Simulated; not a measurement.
# The hydrogen on a lattice site H_O in MgO (Fm-3m) at charge +1

Wanted: the geometry of H_O at charge +1 in MgO (Fm-3m), and the states that it brings. We take a cell of 64 host atoms with 1 O taken out and 1 H put in.

Main program and level: unnamed code; plane-wave PAW DFT, r2SCAN; relaxation and single points of a defect supercell at fixed charge in a uniform background.

## (1) The starting structure

The cell holds 64 atoms: 32 Mg, 31 O and 1 H. Its edges and angles: a = 8.409 Å, b = 8.409 Å, c = 8.409 Å, α = 90.0°, β = 90.0°, γ = 90.0°. It derives from MgO (space group Fm-3m). Nearest the centre at fractional (0.250, 0.500, 0.500): H31 at 0.00 Å, Mg12 at 2.10 Å, Mg19 at 2.10 Å, Mg25 at 2.10 Å, Mg28 at 2.10 Å, Mg27 at 2.10 Å, Mg57 at 2.10 Å, O14 at 2.97 Å. The cell carries charge +1.

Structure file:

```xyz
64
Lattice="8.4087 0.0000 0.0000 0.0000 8.4087 0.0000 0.0000 0.0000 8.4087" Properties=species:S:1:pos:R:3 pbc="T T T"
Mg    0.0000    0.0000    0.0000
Mg    0.0000    2.1022    2.1022
Mg    2.1022    0.0000    2.1022
Mg    2.1022    2.1022    0.0000
O     0.0000    0.0000    2.1022
O     0.0000    2.1022    0.0000
O     2.1022    0.0000    0.0000
O     2.1022    2.1022    2.1022
Mg    0.0000    0.0000    4.2044
Mg    0.0000    2.1022    6.3065
Mg    2.1022    0.0000    6.3065
Mg    2.1022    2.1022    4.2044
O     0.0000    0.0000    6.3065
O     0.0000    2.1022    4.2044
O     2.1022    0.0000    4.2044
O     2.1022    2.1022    6.3065
Mg    0.0000    4.2044    0.0000
Mg    0.0000    6.3065    2.1022
Mg    2.1022    4.2044    2.1022
Mg    2.1022    6.3065    0.0000
O     0.0000    4.2044    2.1022
O     0.0000    6.3065    0.0000
O     2.1022    4.2044    0.0000
O     2.1022    6.3065    2.1022
Mg    0.0000    4.2044    4.2044
Mg    0.0000    6.3065    6.3065
Mg    2.1022    4.2044    6.3065
Mg    2.1022    6.3065    4.2044
O     0.0000    4.2044    6.3065
O     0.0000    6.3065    4.2044
H     2.1022    4.2044    4.2044
O     2.1022    6.3065    6.3065
Mg    4.2044    0.0000    0.0000
Mg    4.2044    2.1022    2.1022
Mg    6.3065    0.0000    2.1022
Mg    6.3065    2.1022    0.0000
O     4.2044    0.0000    2.1022
O     4.2044    2.1022    0.0000
O     6.3065    0.0000    0.0000
O     6.3065    2.1022    2.1022
Mg    4.2044    0.0000    4.2044
Mg    4.2044    2.1022    6.3065
Mg    6.3065    0.0000    6.3065
Mg    6.3065    2.1022    4.2044
O     4.2044    0.0000    6.3065
O     4.2044    2.1022    4.2044
O     6.3065    0.0000    4.2044
O     6.3065    2.1022    6.3065
Mg    4.2044    4.2044    0.0000
Mg    4.2044    6.3065    2.1022
Mg    6.3065    4.2044    2.1022
Mg    6.3065    6.3065    0.0000
O     4.2044    4.2044    2.1022
O     4.2044    6.3065    0.0000
O     6.3065    4.2044    0.0000
O     6.3065    6.3065    2.1022
Mg    4.2044    4.2044    4.2044
Mg    4.2044    6.3065    6.3065
Mg    6.3065    4.2044    6.3065
Mg    6.3065    6.3065    4.2044
O     4.2044    4.2044    6.3065
O     4.2044    6.3065    4.2044
O     6.3065    4.2044    4.2044
O     6.3065    6.3065    6.3065
```

Known beforehand: the electronic dielectric constant, 3.25, and the static one, 10.37, from a response run on this crystal (DFPT, PBEsol) at that run's own cell.

The cell's shortest repeat is 8.4 Å.

## (2) Geometry, r2SCAN

Each atom starts 0.05 Å or so off its site in a random direction: a symmetric start keeps its symmetry, and would miss off-centre moves and Jahn–Teller distortions. Forces are taken at the zone centre alone. The cell holds 1 electron fewer than the neutral one, with a uniform background that keeps it neutral on the whole.

Contents of qp1.relax_smeared/input.yaml:

```yaml
crystal:
  lattice:
    - [4.20436076, 0.0, 0.0]
    - [0.0, 4.20436076, 0.0]
    - [0.0, 0.0, 4.20436076]
  atoms:
    - { symbol: Mg, position: [0.0, 0.0, 0.0] }
    - { symbol: Mg, position: [0.0, 0.5, 0.5] }
    - { symbol: Mg, position: [0.5, 0.0, 0.5] }
    - { symbol: Mg, position: [0.5, 0.5, 0.0] }
    - { symbol: O, position: [0.0, 0.0, 0.5] }
    - { symbol: O, position: [0.0, 0.5, 0.0] }
    - { symbol: O, position: [0.5, 0.0, 0.0] }
    - { symbol: O, position: [0.5, 0.5, 0.5] }
  supercell: [2, 2, 2]
  defects: [{ substitution: { at: 30, symbol: H } }]
total_charge: 1
basis:
  ecutwfc: 500
  xc_grid: 2
hamiltonian:
  xc: r2scan
kpoints:
  mp_grid: { grid: [1, 1, 1] }
scf:
  occupations: { method: fermi_dirac, width: 0.01 }
  max_iter: 80
output:
  forces: true
  charged_corrections: { epsilon: 3.25, static_epsilon: 10.37 }
relax:
  f_tol: 0.01
  max_steps: 80
  random_displacement: { amplitude: 0.05, seed: 7 }
checkpoint:
  write: "../qp1.relax_smeared.run"
  compress: false
  write_wavefunctions: true
  write_every: 100000
```

Command:

```console
$ dft run input.yaml --threads 4 --pin off --max-ram 7536MiB --backend cpu --events-out ev --progress --plain --runs-dir out
```

Numbers of over 12 decimals in the logs are rounded to 6 here.

What it wrote:

```text
[... repeated set-up lines and file paths are left out, and long positions are rounded to six places ...]
Engine: dft, x86_64-unknown-linux-gnu
Pseudopotentials: kind: paw
Pseudopotential: Mg, paw, valence charge 10, recommended cutoff 500 eV (meta_gga), Mg.paw
Pseudopotential: O, paw, valence charge 6, recommended cutoff 500 eV (meta_gga), O.paw
Pseudopotential: H, paw, valence charge 1, recommended cutoff 500 eV (meta_gga), H.paw
Functional definition: r2SCAN
  parameter k0 = 0.174
  parameter k1 = 0.065
  parameter a1 = 4.9479
  exchange = r2scan_x(k0 = k0, k1 = k1, a1 = a1)
  correlation = r2scan_c
Crystal: 64 atoms, lattice volume = 594.552 Å³
Basis set: ecut = 500 eV, 15203 PW (Γ), exchange–correlation on 128×128×128 points (8 copies of the dense FFT grid, shifted against one another)
Bands: 317, of which v1, the nominal top of the filled ones, is band 253 counted from 1 (252 counted from 0)
Symmetry: 1 space group operations
k-points: 1
Non-local potential: Mg, projectors of the file, l = 0: 3, l = 1: 2, l = 2: 1
Non-local potential: O, projectors of the file, l = 0: 2, l = 1: 2, l = 2: 1
Non-local potential: H, projectors of the file, l = 0: 2, l = 1: 1
PAW form: soft (Blöchl's): semilocal exchange-correlation on the pseudo side does not see the compensation charge
PAW frozen core: Mg, regenerated for the run's functional (the file was generated under x = pbe(κ = 0.804, μ = 0.219515), c = pbe(β = 0.066725))
PAW frozen core: O, regenerated for the run's functional (the file was generated under x = pbe(κ = 0.804, μ = 0.219515), c = pbe(β = 0.066725))
PAW one-centre angular grid: Mg, 302 points (default); XC on 224 Gauss nodes
PAW one-centre angular grid: O, 302 points (default); XC on 160 Gauss nodes
PAW one-centre angular grid: H, 302 points (default); XC on 160 Gauss nodes
Initial density: superposition of atomic densities (neutral atoms scaled as one to the charged cell's electrons: chi_scale 0, normalization atom), corrected by the library's trained network
Initial wavefunctions: pseudopotential atomic-orbital guess
Functional: x = r2scan, c = r2scan; τ floored in thin density (d = 2e-4 eV/Å³)
SCF iter   1: F=—  HF=-79397.535301 eV  |F-HF|=—  |Δ(HF+E_count)|=         —  Δρ=1.52e-2  dr2=1.06e0  dr2_τ=2.27e0  ethr=1.77e-3  ⟨swp⟩=5.0  Hψ=1109  notcnv=0  defer=33
preconditioner: auto → Resta (q_TF=auto, 2.656 Å⁻¹)  ε∞=3.0  [insulator: Δε(μ)=5.767 eV  Ē_g=17.034 eV  σ=0.010 eV  W_gap=1.00  n_scr=178 (ndim 8)  ℏωp=24.1 eV  f_vac=0.000  D(μ)=0.00/eV (n_scr^D=0)  ε∞_Penn≈3.0]
SCF iter   2: F=—  HF=-79399.965801 eV  |F-HF|=—  |Δ(HF+E_count)|=    2.43e0  Δρ=7.17e-3  dr2=2.62e-1  dr2_τ=1.08e-2  ethr=2.10e-4  ⟨swp⟩=2.0  Hψ=590  notcnv=0  defer=60
SCF iter   3: F=—  HF=-79399.941866 eV  |F-HF|=—  |Δ(HF+E_count)|=   2.39e-2  Δρ=1.98e-3  dr2=1.41e-2  dr2_τ=1.32e-3  ethr=5.17e-5  ⟨swp⟩=3.0  Hψ=485  notcnv=0  defer=60
SCF iter   4: F=—  HF=-79399.944281 eV  |F-HF|=—  |Δ(HF+E_count)|=   2.41e-3  Δρ=9.46e-4  dr2=4.49e-3  dr2_τ=6.24e-4  ethr=2.78e-6  ⟨swp⟩=2.0  Hψ=590  notcnv=0  defer=60
SCF iter   5: F=—  HF=-79399.943443 eV  |F-HF|=—  |Δ(HF+E_count)|=   8.38e-4  Δρ=2.30e-4  dr2=2.43e-4  dr2_τ=1.53e-5  ethr=8.88e-7  ⟨swp⟩=2.0  Hψ=386  notcnv=0  defer=60
SCF iter   6: F=—  HF=-79399.944572 eV  |F-HF|=—  |Δ(HF+E_count)|=   1.13e-3  Δρ=8.76e-5  dr2=3.88e-5  dr2_τ=4.48e-6  ethr=4.80e-8  ⟨swp⟩=2.0  Hψ=482  notcnv=0  defer=60
SCF iter   7: F=-79399.944565 eV  HF=-79399.944565 eV  |F-HF|=3.87e-7  |Δ(HF+E_count)|=   7.25e-6  Δρ=2.35e-5  dr2=2.17e-6  dr2_τ=2.42e-7  ethr=4.94e-10  ⟨swp⟩=3.0  Hψ=956  notcnv=0
SCF 1 converged in 7 iterations: F = -79399.944565 eV  dr2 = 2.17e-6
  greatest PAW one-centre occupation: 1.000 electrons in one spin orbital (limit 2), on the Mg atom at site 42 (counted from 0), in its partial waves of l = 0
relax step   1: F+E_penalty+E_count = -79399.94456533 eV  Δ(F+E_penalty+E_count) = +0.000e0 eV  max|allowed force component| = 2.170e0 eV/Å  Δτ_max = 0.0000 Å  (7 SCF iters, dr2 threshold 2.50e-6 eV, accepted)
[... the SCF cycles and remarks between the steps are left out from here to the last step ...]
relax step   2: F+E_penalty+E_count = -79401.19686332 eV  Δ(F+E_penalty+E_count) = -1.252e0 eV  max|allowed force component| = 6.167e-1 eV/Å  Δτ_max = 0.1105 Å  (6 SCF iters, dr2 threshold 1.00e-4 eV, accepted)
relax step   3: F+E_penalty+E_count = -79401.58668583 eV  Δ(F+E_penalty+E_count) = -3.898e-1 eV  max|allowed force component| = 2.186e-2 eV/Å  Δτ_max = 0.0525 Å  (6 SCF iters, dr2 threshold 2.38e-5 eV, accepted)
relax step   4: F+E_penalty+E_count = -79401.58668720 eV  Δ(F+E_penalty+E_count) = -1.370e-6 eV  max|allowed force component| = 2.173e-2 eV/Å  Δτ_max = 0.0000 Å  (3 SCF iters, accepted)
relax step   5: F+E_penalty+E_count = -79401.58700131 eV  Δ(F+E_penalty+E_count) = -3.141e-4 eV  max|allowed force component| = 3.043e-3 eV/Å  Δτ_max = 0.0028 Å  (5 SCF iters, accepted)
SCF iter   1: F=—  HF=-79401.585976 eV  |F-HF|=—  |Δ(HF+E_count)|=         —  Δρ=4.76e-5  dr2=1.25e-5  dr2_τ=3.00e-5  ethr=2.64e-8  ⟨swp⟩=4.0  Hψ=644  notcnv=0  defer=60
SCF iter   2: F=—  HF=-79401.587006 eV  |F-HF|=—  |Δ(HF+E_count)|=   1.03e-3  Δρ=2.69e-5  dr2=4.07e-6  dr2_τ=7.44e-8  ethr=2.48e-9  ⟨swp⟩=2.0  Hψ=427  notcnv=0  defer=60
SCF iter   3: F=—  HF=-79401.587005 eV  |F-HF|=—  |Δ(HF+E_count)|=   6.00e-7  Δρ=5.57e-6  dr2=1.30e-7  dr2_τ=3.09e-8  ethr=8.05e-10  ⟨swp⟩=2.0  Hψ=495  notcnv=0  defer=60
SCF iter   4: F=-79401.587005 eV  HF=-79401.587005 eV  |F-HF|=3.25e-9  |Δ(HF+E_count)|=   7.39e-9  Δρ=1.70e-6  dr2=1.15e-8  dr2_τ=1.26e-9  ethr=1.98e-11  ⟨swp⟩=4.0  Hψ=883  notcnv=0
SCF 6 converged in 4 iterations: F = -79401.587005 eV  dr2 = 1.15e-8
relax step   6: F+E_penalty+E_count = -79401.58700497 eV  Δ(F+E_penalty+E_count) = -3.653e-6 eV  max|allowed force component| = 3.023e-3 eV/Å  Δτ_max = 0.0019 Å  (4 SCF iters, accepted)
NSCF: frozen V_eff on 1 k-points
the band table was solved once a step of the walk had ended and its energy, with any forces and stress, was formed, with the checks that follow a solve (1132 applications of the Hamiltonian). They found nothing against the state; [...]
iter 1 solved again at ethr=2.30e-12 eV; its pass at ethr=3.10e-3 eV (dr2=1.16e-8 eV) is discarded
SCF iter   1: F=—  HF=-79401.587005 eV  |F-HF|=—  |Δ(HF+E_count)|=         —  Δρ=1.70e-6  dr2=1.16e-8  dr2_τ=1.26e-9  ethr=2.30e-12  ⟨swp⟩=3.0  Hψ=1134  notcnv=0
SCF iter   2: F=-79401.587005 eV  HF=-79401.587005 eV  |F-HF|=1.46e-9  |Δ(HF+E_count)|=   4.18e-9  Δρ=9.44e-7  dr2=3.70e-9  dr2_τ=2.26e-10  ethr=2.28e-12  ⟨swp⟩=3.0  Hψ=636  notcnv=0
SCF 7 converged in 2 iterations: F = -79401.587005 eV  dr2 = 3.70e-9
NSCF: frozen V_eff on 1 k-points
the band table was solved once a step of the walk had ended and its energy, with any forces and stress, was formed, with the checks that follow a solve (893 applications of the Hamiltonian). They found nothing against the state; [...]
SCF converged after 2 iterations
Free energy (F): -79401.587005 eV
Harris-Foulkes:  -79401.587005 eV  (|F-HF|=1.46e-9)
Internal energy: -79401.587005 eV  (E = F + TS)
E sigma→0 (E₀):  -79401.587005 eV
Fermi energy:    10.635891 eV
--- Per-component energies (eV) ---
  E_band       = -10003.028977
  E_kinetic    = 8039.019202
  E_local      = -51574.846095  (includes V_loc(G=0)·N_el)
  E_nonlocal   = 4513.923075
  E_hartree    = 17944.438646
  E_xc         = -3230.727458
  E_vxc        = -4662.294249  (∫ρ·V_xc dr)
  E_paw        = -14431.951892  (= ΣΔE_a)
  E_vpaw       = -2509.012118  (= ΣTr[D̂ρ^β])
  E_aug_tail   = 0.031658  (compensation charges beyond the density's cutoff)
  E_vtau       = 301.271751  (kinetic-family band-sum trace: ∫τ·v_τ [+ j·A + Jᵃ·Aᵃ] dr)
  E_ewald      = -40659.645312
  E_core_change = -1.828829  (= ΣΔE_core)
  E_smearing   = -0.000000  (= −TS)
  E_closure    = 0.000000  (closes the sum)
  E_deformation_potential = 18.338691  (in the stress; not in F)
  Σ components = -79401.587005   (vs F -79401.587005, Δ=0.00e0)
--- Forces (eV/Å), atoms counted from 1 ---
  atom   1  Mg     0.00250399    -0.00317455    -0.00038686
  atom   2  Mg     0.00228428    -0.00294406    -0.00036668
  [... 9 atoms left out ...]
  atom  12  Mg     0.00120519    -0.00433379    -0.00055827
  [... 1 atom left out ...]
  atom  14  O      0.00202996    -0.00377448    -0.00034009
  [... 4 atoms left out ...]
  atom  19  Mg     0.00166257    -0.00249526    -0.00083180
  [... 4 atoms left out ...]
  atom  24  O      0.00253251    -0.00226843    -0.00128837
  atom  25  Mg     0.00310700    -0.00239092    -0.00032770
  [... 1 atom left out ...]
  atom  27  Mg     0.00132249    -0.00250990     0.00017239
  atom  28  Mg     0.00147557    -0.00304447    -0.00076090
  [... 1 atom left out ...]
  atom  30  O      0.00131466    -0.00170732    -0.00033629
  atom  31  H      0.00542314    -0.00452473    -0.00073132
  [... 25 atoms left out ...]
  atom  57  Mg     0.00410867    -0.00231282    -0.00065495
  [... 7 atoms left out ...]
  max |Σ_I F_I| component: 1.93e-1 eV/Å
--- Charged-cell corrections in eV (Makov–Payne, q = +1.000 e, ε = 10.370) ---
  F (periodic)     = -79401.587005  (uncorrected; the corrections below are reported, never added to it)
  E_corr1          = +0.234271  (monopole, q²α_M/2εL)
  F Makov-Payne    = -79401.352734  (F + E_corr1; no measured alignment; for a localised charge, not one spread in a band: unchecked)
  no potential alignment in this run, which stands beside a crystal: run the host's input off dft write-host-input, and read the two finished runs by dft place-levels (neither reads a slab, a wire or a sheet, whose cell leaves a vacuum)
--- Band table (eV) ---
  k-point 0: bands = ["-67.3818", "-67.3803", "-67.3801", "-67.3799", [... 309 left out ...] "21.0983", "21.0983", "21.0984", "21.2670"]
--- Relaxed structure (6 steps of the walk, 6 accepted, 0 SCFs on fresh bases) ---
  F+E_penalty+E_count = -79401.58700497 eV   max|allowed force component| = 3.023e-3 eV/Å
  atoms:
    - { symbol: Mg, position: [-0.000122, -0.000686, -0.000107] }
    - { symbol: Mg, position: [0.000471, 0.249280, 0.249845] }
    [... 9 atoms left out ...]
    - { symbol: Mg, position: [0.250482, 0.238611, 0.499907] }
    [... 1 atom left out ...]
    - { symbol: O, position: [0.003322, 0.252240, 0.499897] }
    [... 4 atoms left out ...]
    - { symbol: Mg, position: [0.250478, 0.499391, 0.239091] }
    [... 4 atoms left out ...]
    - { symbol: O, position: [0.250504, 0.746542, 0.252762] }
    - { symbol: Mg, position: [-0.010392, 0.499388, 0.499904] }
    [... 1 atom left out ...]
    - { symbol: Mg, position: [0.250481, 0.499388, 0.760731] }
    - { symbol: Mg, position: [0.250481, 0.760265, 0.499910] }
    [... 1 atom left out ...]
    - { symbol: O, position: [0.003327, 0.746540, 0.499898] }
    - { symbol: H, position: [0.250303, 0.499538, 0.499932] }
    [... 25 atoms left out ...]
    - { symbol: Mg, position: [0.511258, 0.499390, 0.499908] }
    [... 7 atoms left out ...]
```

Elapsed: 20 s, on 4 threads of Intel Xeon 6975P-C (Granite Rapids), shared host; peak memory 1.2 GiB.

Step by step:

```tsv
step	energy less that of the first step (eV)	largest force component (eV/Å)
1	0.0000	2.1698
2	-1.2523	0.6168
3	-1.6421	0.0219
4	-1.6421	0.0217
5	-1.6424	0.0030
6	-1.6424	0.0030
```

The atoms that moved most (Å, from the sites as typed, ahead of the random displacement, the mean shift of all atoms taken out):

```tsv
atom	dx	dy	dz	length
Mg28	0.000	0.092	0.000	0.092
Mg25	-0.092	0.000	0.000	0.092
Mg27	0.000	0.000	0.091	0.091
Mg19	0.000	0.000	-0.091	0.091
Mg57	0.090	0.000	0.000	0.090
Mg12	0.000	-0.090	0.000	0.090
O46	-0.024	0.024	0.000	0.034
O8	0.000	0.024	0.024	0.034
```

The largest force component ends at 0.0030 eV/Å, within the tolerance of 0.01 eV/Å. The energy fell by 1.64 eV, counted from the randomly displaced start.

Neighbours of H31 at the end:

```tsv
atom	distance (Å)
Mg25	2.192
Mg28	2.192
Mg27	2.193
Mg19	2.193
Mg12	2.194
Mg57	2.194
O30	2.937
O29	2.938
O32	2.938
O21	2.938
O24	2.938
O14	2.939
O62	2.939
O16	2.940
O61	2.940
O8	2.940
```

(Part 1 of 2 ends here.)

[Logs are printed without paths, hosts, clocks, repeated set-up lines and the standing remarks that a program may print on its own settings, such as how far it seeks lower states.]

[Hosts, paths, dates, database ids (printed as entryN), source tags and the programs' standing remarks are cut or masked in the printed files.]

[A defect's name tells the site on which it was built; relaxed atoms can leave that site.]

[For some hosts the program warned that the k-mesh of the response run may be too coarse for force constants and the static dielectric constant; such warnings are not shown here.]
